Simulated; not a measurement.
# Where Mg_B puts its levels in the gap of MgB2C2 (Pnnm)

Wanted: the transition levels of a antisite in MgB2C2 (Pnnm), from a cell of 80 host atoms with 1 B taken out and 1 Mg put in.

Program: an electronic-structure code. Level of theory: place-levels on PBEsol runs: charge-transition levels and formation energies with image-charge correction and potential alignment at the atomic sites. Results are calculated unless marked as measured.

Most raw output is cut from this account.

### 1. The structure

The cell holds 80 atoms: 17 Mg, 31 B and 32 C. Its edges and angles: a = 8.529 Å, b = 8.529 Å, c = 11.064 Å, α = 90.0°, β = 90.0°, γ = 65.6°. It derives from MgB2C2 (space group Pnnm). Nearest the centre at fractional (0.423, 0.807, 0.500): Mg49 at 0.00 Å, C59 at 1.57 Å, C54 at 1.59 Å, C34 at 1.59 Å, Mg44 at 2.42 Å, Mg22 at 2.44 Å, Mg42 at 2.44 Å, B28 at 2.71 Å.

Screening for the image-charge correction: ε∞ = (10.49, 6.47, 9.37), ε0 = (15.98, 10.31, 13.23), computed on the host (DFPT, PBEsol).

The cell's shortest repeat is 8.5 Å.

### 2. Charge states

Levels follow from differences of total energies between charge states, each relaxed by itself.

The atoms start from small random displacements, which break the site symmetry. Forces are taken at the zone centre alone. The cell holds 1 electron more than the neutral one, with a uniform background that keeps it neutral on the whole.

One state's input; the others differ in charge, spin, start and seed, and in occupations where the table says so.

File qm1.relax/input.yaml:

```yaml
crystal:
  lattice:
    - [4.61704896, 7.1710112, 0.0]
    - [-4.61704896, 7.1710112, 0.0]
    - [0.0, 0.0, 2.76589616]
  atoms:
    - { symbol: Mg, position: [0.0, 0.5, 0.5] }
    - { symbol: Mg, position: [0.5, 0.0, 0.5] }
    - { symbol: Mg, position: [0.0, 0.0, 0.0] }
    - { symbol: Mg, position: [0.5, 0.5, 0.0] }
    - { symbol: B, position: [0.30686491, 0.42274145, 0.5] }
    - { symbol: B, position: [0.80686491, 0.92274145, 0.5] }
    - { symbol: B, position: [0.19313509, 0.07725855, 0.5] }
    - { symbol: B, position: [0.69313509, 0.57725855, 0.5] }
    - { symbol: B, position: [0.42274145, 0.80686491, 0.0] }
    - { symbol: B, position: [0.92274145, 0.30686491, 0.0] }
    - { symbol: B, position: [0.07725855, 0.69313509, 0.0] }
    - { symbol: B, position: [0.57725855, 0.19313509, 0.0] }
    - { symbol: C, position: [0.00257364, 0.21824658, 0.5] }
    - { symbol: C, position: [0.50257364, 0.71824658, 0.5] }
    - { symbol: C, position: [0.49742636, 0.28175342, 0.5] }
    - { symbol: C, position: [0.99742636, 0.78175342, 0.5] }
    - { symbol: C, position: [0.21824658, 0.50257364, 0.0] }
    - { symbol: C, position: [0.71824658, 0.00257364, 0.0] }
    - { symbol: C, position: [0.28175342, 0.99742636, 0.0] }
    - { symbol: C, position: [0.78175342, 0.49742636, 0.0] }
  supercell: [1, 1, 4]
  defects: [{ substitution: { at: 48, symbol: Mg } }]
total_charge: -1
basis:
  ecutwfc: 420
  xc_grid: 2
hamiltonian:
  xc: pbesol
kpoints:
  mp_grid: { grid: [1, 1, 1] }
scf:
  occupations: { method: fixed }
  max_iter: 100
output:
  forces: true
  charged_corrections:
    epsilon: [10.49, 6.47, 9.37]
    static_epsilon: [15.98, 10.31, 13.23]
relax:
  f_tol: 0.02
  max_steps: 80
  random_displacement: { seed: 1510 }
checkpoint:
  write: "../qm1.relax.run"
  compress: false
  write_wavefunctions: true
  write_every: 100000
```

Run with:

```console
$ dft run input.yaml --threads 4 --pin off --max-ram 6594MiB --backend cpu --events-out ev --progress --plain --runs-dir out
```

Defect states can disperse in a cell of this size, so the energy is taken again at a 2×2×2 shifted mesh, on the relaxed structure.

The run of this state that the levels use, under PBEsol:

File qm1.point/input.yaml:

```yaml
crystal:
  checkpoint: "../qm1.relax.run"
  host: checkpoint
total_charge: -1
basis:
  ecutwfc: 420
  xc_grid: 2
hamiltonian:
  xc: pbesol
kpoints:
  mp_grid: { grid: [2, 2, 2], shift: [0.5, 0.5, 0.5] }
scf:
  occupations: { method: fermi_dirac, width: 0.01 }
  max_iter: 100
output:
  forces: true
  eigenvalues: true
  charged_corrections:
    epsilon: [10.49, 6.47, 9.37]
    static_epsilon: [15.98, 10.31, 13.23]
    defect_position: [0.423087, 0.806538, 0.5]
  eigenstates: { localisation: true }
  populations: true
  band_densities: [{ bands: [v1, v1] }, { bands: [c1, c1] }]
  write_density: true
  write_potential: true
  volumetric_format: npy
  elf: true
checkpoint:
  read: "../qm1.relax.run"
  write: "../qm1.point.run"
  compress: false
  write_wavefunctions: false
  write_every: 100000
```

Relaxations under PBEsol at the zone centre alone; times on 4 threads of Arm Neoverse V2, shared host:

```csv
charge,moment (μB),occupations,outcome,steps,largest displacement against the far atoms (Å),time
−1,0,fixed,converged,9,1.02,28 s
0,1,fixed,converged,10,1.06,69 s
```

Single points under PBEsol at a 2×2×2 shifted mesh; times on 4 threads of Arm Neoverse V2, shared host:

```csv
charge,moment (μB),occupations,outcome,time
−1,0,fermi-dirac,converged,63 s
0,1,fermi-dirac,converged,2.2 min
```

Distances (Å) from Mg49 to the nearest atoms after relaxation with PBEsol:

```csv
charge,moment (μB),1.,2.,3.,4.,5.,6.
−1,0,C 2.11,C 2.11,C 2.13,B 2.45,Mg 2.59,B 2.70
0,1,C 2.12,C 2.15,C 2.15,B 2.41,Mg 2.65,B 2.71
```

### 3. place-levels, PBEsol

A charged cell interacts with its images and the background, and its potential has another zero than the host's. place-levels removes the first by a point-charge model, screened by the static dielectric constant since the ions have relaxed around the charge, and the second by comparing potentials at atoms far from the defect.

The host is a run of the defect-free crystal in the same cutoffs, grids and k-points, so that basis and sampling errors cancel in part in the differences. Chemical potentials are energies per atom of B (alpha-rhombohedral (B12)) and Mg (hcp), run with the same functional and cutoff.

File levels.point.yaml:

```yaml
host:
  run: host.point.run
states: [qm1.point.run, q0_M1.point.run]
geometry_from:
  qm1.point.run: qm1.relax.run
  q0_M1.point.run: q0_M1.relax.run
  host.point.run: host.relax.run
chemical_potentials:
  B:
    energy: -152.668189
    dataset: "<sha256 of the dataset>"
  Mg:
    energy: -1912.053531
    dataset: "<sha256 of the dataset>"
```

Run with:

```console
$ dft place-levels levels.point.yaml -- --threads 4 --pin off --max-ram 6594MiB
```

The job ended after 31 s (4 threads of Arm Neoverse V2, shared host).

Under PBEsol the gap is 1.27 eV, (0/−1) 0.69 eV.

Levels between the charges placed, in eV above the valence top:

```csv
,gap (eV),(0/−1)
PBEsol,1.27,0.69
```

Corrections by state:

```csv
charge,moment (μB),image terms and alignment (eV),band filling (eV),ε used,"over the lowest of its charge, as the program ranks them, band filling apart (eV)"
0,1.0,0.000,-,-,0.000
−1,0.0,0.065,-,"principal values (10.31, 13.23, 15.98)",0.000
```

From the program's caveats on the states, each cut to its opening words:

- charge 0 (1 μB): its sublattices stand up to 0.0606 Å off the host's, which by the two runs' forces adds about +0.08 eV to its energy against the host's, and moves the band [...]
- charge 0 (1 μB): its displacements don't fall off away from the defect: farther atoms stand 0.039 Å off the host's places
- charge −1: how wide its charge is, is not read beside other atoms or cores, and a band state would take no correction
- charge −1: the host's ions (past the first shell or, of a walk that freed a part, those that it held) aren't shown at rest: they stand up to 0.384 Å off their sites, 1.15 [...]
- charge −1: its sublattices stand up to 0.0521 Å off the host's, which by the two runs' forces adds about +0.01 eV to its energy against the host's, and moves the band [...]

Chemical potentials of the elements' reference phases, run alike. Formation energy by charge state (elemental references; gap 1.27 eV):

```csv
charge,at valence top (eV),at conduction bottom (eV),correction included (eV)
0,3.78,3.78,0.00
−1,4.46,3.19,0.07
```

Fermi level (eV), lowest formation energy (eV) and a bar from the least value:
```
     0.00       3.78 ##############################
     0.12       3.78 ##############################
     0.23       3.78 ##############################
     0.35       3.78 ##############################
     0.46       3.78 ##############################
     0.58       3.78 ##############################
     0.69       3.77 ##############################
     0.81       3.65 ########################
     0.93       3.54 ##################
     1.04       3.42 ############
     1.16       3.31 ######
     1.27       3.19
```

### 4. The same at the relaxations' own k-points

The relaxations' own energies give the levels at their sampling, for comparison.

levels.relax_mesh.yaml is levels.point.yaml with these lines changed:

```diff
-  run: host.point.run
-states: [qm1.point.run, q0_M1.point.run]
-geometry_from:
-  qm1.point.run: qm1.relax.run
-  q0_M1.point.run: q0_M1.relax.run
-  host.point.run: host.relax.run
+  run: host.relax.run
+states: [qm1.relax.run, q0_M1.relax.run]
```

Run with:

```console
$ dft place-levels levels.relax_mesh.yaml -- --threads 4 --pin off --max-ram 6594MiB
```

Elapsed: 30 s, on 4 threads of Arm Neoverse V2, shared host.

Levels between neighbouring charges, in eV above the valence top:

```csv
,gap (eV),(0/−1)
the zone centre alone,1.29,0.74
a 2×2×2 shifted mesh,1.27,0.69
```

Going from the zone centre alone to a 2×2×2 shifted mesh moves the levels that carry no band-filling term by up to 0.05 eV and formation energies against the elements by up to 0.34 eV.

### 5. place-levels, r2SCAN

r2SCAN on the same structure is run to see how far the result rests on the functional, though not on the errors that semilocal functionals share; the sampling changes too, to the zone centre alone, so differences hold both changes.

qm1.r2scan/input.yaml, as its differences from qm1.point/input.yaml of step 2:

```diff
@@ -5,8 +5,8 @@
 basis:
-  ecutwfc: 420
+  ecutwfc: 500
   xc_grid: 2
 hamiltonian:
-  xc: pbesol
+  xc: r2scan
 kpoints:
-  mp_grid: { grid: [2, 2, 2], shift: [0.5, 0.5, 0.5] }
+  mp_grid: { grid: [1, 1, 1] }
 scf:
@@ -29,4 +29,3 @@
 checkpoint:
-  read: "../qm1.relax.run"
-  write: "../qm1.point.run"
+  write: "../qm1.r2scan.run"
   compress: false
```

Elapsed: 12 s, on 4 threads; peak memory 1.2 GiB.

File levels.r2scan.yaml:

```yaml
host:
  run: host.r2scan.run
states: [qm1.r2scan.run, q0_M1.r2scan.run]
geometry_from:
  qm1.r2scan.run: qm1.relax.run
  q0_M1.r2scan.run: q0_M1.relax.run
  host.r2scan.run: host.relax.run
chemical_potentials:
  B:
    energy: -156.553983
    dataset: "<sha256 of the dataset>"
  Mg:
    energy: -1926.408907
    dataset: "<sha256 of the dataset>"
```

Run with:

```console
$ dft place-levels levels.r2scan.yaml -- --threads 4 --pin off --max-ram 6594MiB
```

Run time: 54 s. Hardware: 4 threads.

Under r2SCAN the gap is 1.61 eV, (0/−1) 0.89 eV.

### 6. place-levels, LDA

LDA on the same structure is run to see how far the result rests on the functional, though not on the errors that semilocal functionals share.

File qm1.lda/input.yaml:

```yaml
crystal:
  checkpoint: "../qm1.relax.run"
  host: checkpoint
total_charge: -1
basis:
  ecutwfc: 420
  xc_grid: 2
hamiltonian:
  xc: lda
kpoints:
  mp_grid: { grid: [1, 1, 1] }
scf:
  occupations: { method: fermi_dirac, width: 0.01 }
  max_iter: 100
output:
  forces: true
  eigenvalues: true
  charged_corrections:
    epsilon: [10.49, 6.47, 9.37]
    static_epsilon: [15.98, 10.31, 13.23]
    defect_position: [0.423087, 0.806538, 0.5]
checkpoint:
  write: "../qm1.lda.run"
  compress: false
  write_wavefunctions: false
  write_every: 100000
```

The job ended after 4.7 s (4 threads; peak memory 0.84 GiB).

File levels.lda.yaml:

```yaml
host:
  run: host.lda.run
states: [qm1.lda.run, q0_M1.lda.run]
geometry_from:
  qm1.lda.run: qm1.relax.run
  q0_M1.lda.run: q0_M1.relax.run
  host.lda.run: host.relax.run
chemical_potentials:
  B:
    energy: -149.773834
    dataset: "<sha256 of the dataset>"
  Mg:
    energy: -1901.605549
    dataset: "<sha256 of the dataset>"
```

Run with:

```console
$ dft place-levels levels.lda.yaml -- --threads 4 --pin off --max-ram 6594MiB
```

Elapsed: 30 s, on 4 threads.

Under LDA the gap is 1.30 eV, (0/−1) 0.71 eV; the stage before (r2SCAN) gave a gap of 1.61 eV and levels within 0.18 eV of these.

### 7. The ladder

Levels between neighbouring charges, in eV above each run's own valence top:

```csv
,gap (eV),(0/−1),CPU time a state at this stage (restarts are quicker than cold starts)
"PBEsol, 2×2×2 shifted mesh",1.27,0.69,6.3 min
"r2SCAN on PBEsol structures, zone centre alone",1.61,0.89,1.9 min
"LDA on PBEsol structures, zone centre alone",1.30,0.71,33 s
```

### 8. What came out

```
gap of the host                                                             : 1.27 eV (PBEsol)
level (0/minus 1)                                                           : 0.69 eV above the valence top
lowest of the charges placed, just above the valence top (0.02 eV)          : 0
lowest of the charges placed, just below the conduction bottom (0.02 eV)    : −1
lowest formation energy at mid-gap of the charges run, elemental references : 3.78 eV
```

**Reading.** Of the charges placed (−1 and 0), the lowest changes at 0.69 eV (0/−1) above the valence top, in a gap of 1.27 eV. Charges above 0 and below −1 were not placed, so these runs say nothing of levels that involve them. States placed: 0 at 1 μB; −1 at 0 μB. Other spin states or structures, where not listed, weren't placed. At charge −1 and 0 the atom put in ends up to 1.1 Å from its starting place, so the name tells the start alone and the levels can join different sites. Going from the zone centre alone to a 2×2×2 shifted mesh moves the levels that carry no band-filling term by up to 0.05 eV and formation energies against the elements by up to 0.34 eV. Charge −1 ran without spin polarisation alone, with filled and empty levels under 1 eV apart; a triplet, if lower, would move its levels. Keep in mind: the images are only 8.5 Å apart; PBEsol makes the gap too small and tends to spread out bound carriers; force components of up to 0.36 eV/Å remain in a run at the final settings.

[Logs are printed without paths, hosts, clocks, repeated set-up lines and the standing remarks that a program may print on its own settings, such as how far it seeks lower states.]

[Hosts, paths, dates, database ids (printed as entryN), source tags and the programs' standing remarks are cut or masked in the printed files.]

[Where a table of states has a column of steps, it counts the stored structures, which are thinned; the runs took as many ionic steps or more.]

[A defect's name tells the site on which it was built; relaxed atoms can leave that site.]

[For some hosts the program warned that the k-mesh of the response run may be too coarse for force constants and the static dielectric constant; such warnings are not shown here.]
